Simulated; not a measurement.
# Preparing NbPO5 (P4/nmm) as a host crystal

Aim: the runs on the perfect crystal NbPO5 (P4/nmm) that a defect calculation needs first.

Method: plane-wave PAW DFT, PBEsol; single point of the host's primitive cell on a dense mesh, in the first sound run; inputs show where later runs differ.

Report form: the programs' logs are mostly left out.

### Step 1. The structure

It takes space group P4/nmm (No. 129, tetragonal). Conventional cell: a = 6.448 Å, b = 6.448 Å, c = 4.073 Å, α = 90.00°, β = 90.00°, γ = 90.00°. Nearest to Nb lie 5 O at 1.77 to 1.98 Å. Nearest to P lie 4 O at 1.54 Å. O has 1 P at 1.54 Å and 1 Nb at 1.98 Å nearest. Nearest to O lie 1 Nb at 1.77 Å. Farther neighbours and most contacts between anions are not listed.

### Step 2. Primitive cell on a dense mesh

A dense mesh gives the host's converged energy, against which the supercell's sampling is tested.

dense/input.yaml reads:

```yaml
crystal:
  lattice:
    - [6.448344443, 0.0, 0.0]
    - [0.0, 6.448344443, 0.0]
    - [0.0, 0.0, 4.0730391254]
  atoms:
    - { symbol: Nb, position: [0.5, 0.0, 0.2214138807] }
    - { symbol: Nb, position: [0.0, 0.5, 0.7785861193] }
    - { symbol: P, position: [0.0, 0.0, 0.5] }
    - { symbol: P, position: [0.5, 0.5, 0.5] }
    - { symbol: O, position: [0.0, 0.8049163147, 0.7163046423] }
    - { symbol: O, position: [0.0, 0.1950836853, 0.7163046423] }
    - { symbol: O, position: [0.0, 0.5, 0.2128988282] }
    - { symbol: O, position: [0.5, 0.0, 0.7871011718] }
    - { symbol: O, position: [0.6950836853, 0.5, 0.7163046423] }
    - { symbol: O, position: [0.3049163147, 0.5, 0.7163046423] }
    - { symbol: O, position: [0.1950836853, 0.0, 0.2836953577] }
    - { symbol: O, position: [0.5, 0.3049163147, 0.2836953577] }
    - { symbol: O, position: [0.5, 0.6950836853, 0.2836953577] }
    - { symbol: O, position: [0.8049163147, 0.0, 0.2836953577] }
basis:
  ecutwfc: 420
  xc_grid: 2
hamiltonian:
  xc: pbesol
kpoints:
  mp_grid: { grid: [5, 5, 7] }
scf:
  occupations: { method: fermi_dirac, width: 0.01 }
  max_iter: 80
```

The run is started by

```sh
dft run input.yaml --threads 4 --pin off --max-ram 7536MiB --backend cpu --events-out ev --progress --plain --runs-dir out
```

Elapsed: 1.9 s, on 4 threads of Intel Xeon 6975P-C (Granite Rapids), shared host; peak memory 0.7 GiB.

### Step 3. Self-consistent run

This step: plane-wave PAW DFT, PBEsol; single point of the defect-free supercell, a test of its k-points.

System of this step: NbPO5 (P4/nmm). It takes space group P4/nmm (No. 129, tetragonal). The conventional cell has a = 6.448 Å, b = 6.448 Å, c = 4.073 Å, α = 90.00°, β = 90.00°, γ = 90.00°. Nearest to Nb lie 5 O at 1.77 to 1.98 Å. P has 4 O at 1.54 Å nearest. O has 1 P at 1.54 Å and 1 Nb at 1.98 Å nearest. Nearest to O lie 1 Nb at 1.77 Å. Farther neighbours and most contacts between anions are not listed.

pristine.sampling/input.yaml reads:

```yaml
crystal:
  lattice:
    - [0.0, 6.448344443, 4.0730391254]
    - [6.448344443, 0.0, 4.0730391254]
    - [6.448344443, 6.448344443, 0.0]
  atoms:
    - { symbol: Nb, position: [0.3607069403, 0.8607069403, 0.6392930597] }
    - { symbol: Nb, position: [0.8607069403, 0.3607069403, 0.1392930597] }
    - { symbol: Nb, position: [0.1392930597, 0.6392930597, 0.3607069403] }
    - { symbol: Nb, position: [0.6392930597, 0.1392930597, 0.8607069403] }
    - { symbol: P, position: [0.25, 0.25, 0.75] }
    - { symbol: P, position: [0.75, 0.75, 0.25] }
    - { symbol: P, position: [0.25, 0.25, 0.25] }
    - { symbol: P, position: [0.75, 0.75, 0.75] }
[... 16 atom lines left out ...]
    - { symbol: O, position: [0.2393895215, 0.0443058362, 0.4556941638] }
    - { symbol: O, position: [0.7393895215, 0.5443058362, 0.9556941638] }
    - { symbol: O, position: [0.2393895215, 0.0443058362, 0.7606104785] }
    - { symbol: O, position: [0.7393895215, 0.5443058362, 0.2606104785] }
basis:
  ecutwfc: 420
  xc_grid: 2
hamiltonian:
  xc: pbesol
kpoints:
  mp_grid: { grid: [1, 1, 1] }
scf:
  occupations: { method: fermi_dirac, width: 0.01 }
  max_iter: 80
```

Run time: 0.63 s. Hardware: 4 threads; peak memory 0.55 GiB; 1.9 s of CPU time.

Numbers from this step:

| Property | Result |
| --- | --- |
| energy over dense mesh | 0.01251 eV/atom |

### Step 4. Defect free supercell relaxed from its symmetric sites

This cell, the one that will hold the defects, is built from the relaxed host. Its coarser k-points can move the atoms a little, so it is relaxed from the symmetric sites, as the reference for the test of stability.

This step: plane-wave PAW DFT, PBEsol; relaxation of the defect-free supercell from its symmetric sites.

pristine.symmetric/input.yaml, as its differences from pristine.sampling/input.yaml of step 3:

```diff
@@ -44 +44,12 @@
   max_iter: 80
+output:
+  forces: true
+relax:
+  f_tol: 0.01
+  max_steps: 60
+  escape_saddle: false
+checkpoint:
+  write: "../pristine.symmetric.run"
+  compress: false
+  write_wavefunctions: false
+  write_every: 100000
```

Run time: 3.6 s. Hardware: 4 threads; peak memory 0.58 GiB.

The steps of the relaxation:

| step | energy less that of the first step (eV) | largest force component (eV/Å) |
| --- | --- | --- |
| 1 | 0.0000 | 0.7286 |
| 2 | -0.0486 | 0.3154 |
| 3 | -0.0583 | 0.0567 |
| 4 | -0.0610 | 0.0423 |
| 5 | -0.0616 | 0.0168 |
| 6 | -0.0616 | 0.0002 |

Forces are held to the 32 operations that the run works with; a distortion that breaks them can't arise in this run.

The atoms that moved most (Å):

| atom | dx | dy | dz | length |
| --- | --- | --- | --- | --- |
| Nb4 | 0.000 | 0.000 | 0.040 | 0.040 |
| Nb3 | 0.000 | 0.000 | 0.040 | 0.040 |
| Nb2 | 0.000 | 0.000 | -0.040 | 0.040 |
| Nb1 | 0.000 | 0.000 | -0.040 | 0.040 |
| O13 | 0.000 | 0.000 | 0.027 | 0.027 |
| O14 | 0.000 | 0.000 | 0.027 | 0.027 |
| O15 | 0.000 | 0.000 | -0.027 | 0.027 |
| O16 | 0.000 | 0.000 | -0.027 | 0.027 |

Final coordinates:

```xyz
28
Lattice="0.0000 6.4483 4.0730 6.4483 0.0000 4.0730 6.4483 6.4483 0.0000" Properties=species:S:1:pos:R:3 pbc="T T T"
Nb    9.6725    6.4483    4.9352
Nb    3.2242    6.4483    4.9352
Nb    6.4483    3.2242    3.2108
Nb    6.4483    9.6725    3.2108
P     6.4483    6.4483    2.0365
P     6.4483    6.4483    6.1096
P     3.2242    3.2242    2.0365
P     9.6725    9.6725    6.1096
O     6.4483    5.1859    2.9089
O     6.4483    5.1859    6.9820
O     6.4483    7.7108    2.9089
O     6.4483    7.7108    6.9820
O     6.4483    3.2242    4.9676
O     6.4483    9.6725    4.9676
O     9.6725    6.4483    3.1785
O     3.2242    6.4483    3.1785
O     4.4866    3.2242    2.9089
O    10.9349    9.6725    6.9820
O     1.9618    3.2242    2.9089
O     8.4101    9.6725    6.9820
O     7.7108    6.4483    1.1641
O     7.7108    6.4483    5.2372
O     3.2242    1.9618    1.1641
O     9.6725    8.4101    5.2372
O     3.2242    4.4866    1.1641
O     9.6725   10.9349    5.2372
O     5.1859    6.4483    1.1641
O     5.1859    6.4483    5.2372
```

The relaxation ends 2.2 meV an atom lower, with a largest force component of 1.6e-4 eV/Å.

### Step 5. Defect free supercell relaxed from displaced atoms

This step: plane-wave PAW DFT, PBEsol; relaxation of the defect-free supercell from random displacements, a test of the host's stability.

pristine.rattled/input.yaml, as its differences from pristine.symmetric/input.yaml of step 4:

```diff
@@ -48,6 +48,6 @@
   f_tol: 0.01
-  max_steps: 60
-  escape_saddle: false
+  max_steps: 120
+  random_displacement: { amplitude: 0.08, seed: 57 }
 checkpoint:
-  write: "../pristine.symmetric.run"
+  write: "../pristine.rattled.run"
   compress: false
```

The job ended after 3.4 s (4 threads; peak memory 0.58 GiB; 11 s of CPU time).

Relaxation path:

| step | energy less that of the first step (eV) | largest force component (eV/Å) |
| --- | --- | --- |
| 1 | 0.0000 | 6.9194 |
| 2 | -1.4060 | 4.0149 |
| 3 | -2.0631 | 0.2018 |
| 4 | -2.0856 | 0.0211 |
| 5 | -2.0859 | 0.0064 |

The atoms that moved most (Å, from the sites as typed, ahead of the random displacement, the mean shift of all atoms taken out):

| atom | dx | dy | dz | length |
| --- | --- | --- | --- | --- |
| Nb4 | 0.000 | 0.000 | 0.039 | 0.039 |
| Nb1 | 0.000 | 0.000 | -0.039 | 0.039 |
| Nb3 | 0.000 | 0.000 | 0.039 | 0.039 |
| Nb2 | 0.000 | 0.000 | -0.039 | 0.039 |
| O14 | 0.000 | 0.000 | 0.027 | 0.027 |
| O15 | 0.000 | 0.000 | -0.027 | 0.027 |
| O13 | 0.000 | 0.000 | 0.027 | 0.027 |
| O16 | 0.000 | 0.000 | -0.027 | 0.027 |

The relaxed structure:

```xyz
28
Lattice="0.0000 6.4483 4.0730 6.4483 0.0000 4.0730 6.4483 6.4483 0.0000" Properties=species:S:1:pos:R:3 pbc="T T T"
Nb    9.6813    6.4469    4.9534
Nb    3.2329    6.4470    4.9535
Nb    6.4572    3.2228    3.2281
Nb    6.4571    9.6713    3.2282
P     6.4572    6.4471    2.0544
P     6.4570    6.4470    6.1271
P     3.2331    3.2229    2.0544
P     9.6813    9.6710    6.1272
O     6.4595    5.1845    2.9264
O     6.4587    5.1845    6.9993
O     6.4555    7.7096    2.9265
O     6.4552    7.7095    6.9992
O     6.4576    3.2228    4.9850
O     6.4572    9.6712    4.9850
O     9.6811    6.4467    3.1966
O     3.2326    6.4471    3.1966
O     4.4956    3.2249    2.9266
O    10.9439    9.6729    6.9993
O     1.9705    3.2214    2.9265
O     8.4189    9.6691    6.9995
O     7.7195    6.4491    1.1818
O     7.7196    6.4486    5.2550
O     3.2349    1.9603    1.1824
O     9.6832    8.4086    5.2551
O     3.2314    4.4852    1.1820
O     9.6793   10.9337    5.2553
O     5.1945    6.4451    1.1825
O     5.1945    6.4452    5.2551
```

The relaxation ends 74 meV an atom lower than the displaced start, with a largest force component of 0.0064 eV/Å.

### Step 6. What came out

```
supercell relaxed in its symmetry less the displaced and relaxed one : 0.000 eV
energy an atom at the zone centre alone less that on the dense mesh  : 0.013 eV
```

Step 4: From the first step to the last the energy fell by 0.062 eV, and the largest move was 0.040 Å (Nb3 and 3 other atoms alike). Step 5: The energy fell by 2.086 eV from the randomly displaced start; against the sites as typed, Nb4 ends farthest off, by 0.04 Å, once the mean shift is taken out. The displaced cell ends within 0.01 eV of the symmetric one relaxed in its symmetry, so no lower structure shows in this supercell. All at zero temperature.

[Logs are printed without paths, hosts, clocks, repeated set-up lines and the standing remarks that a program may print on its own settings, such as how far it seeks lower states.]

[Hosts, paths, dates, database ids (printed as entryN), source tags and the programs' standing remarks are cut or masked in the printed files.]

[Runs of the host that timed out are not shown.]

[For some hosts the program warned that the k-mesh of the response run may be too coarse for force constants and the static dielectric constant; such warnings are not always shown.]
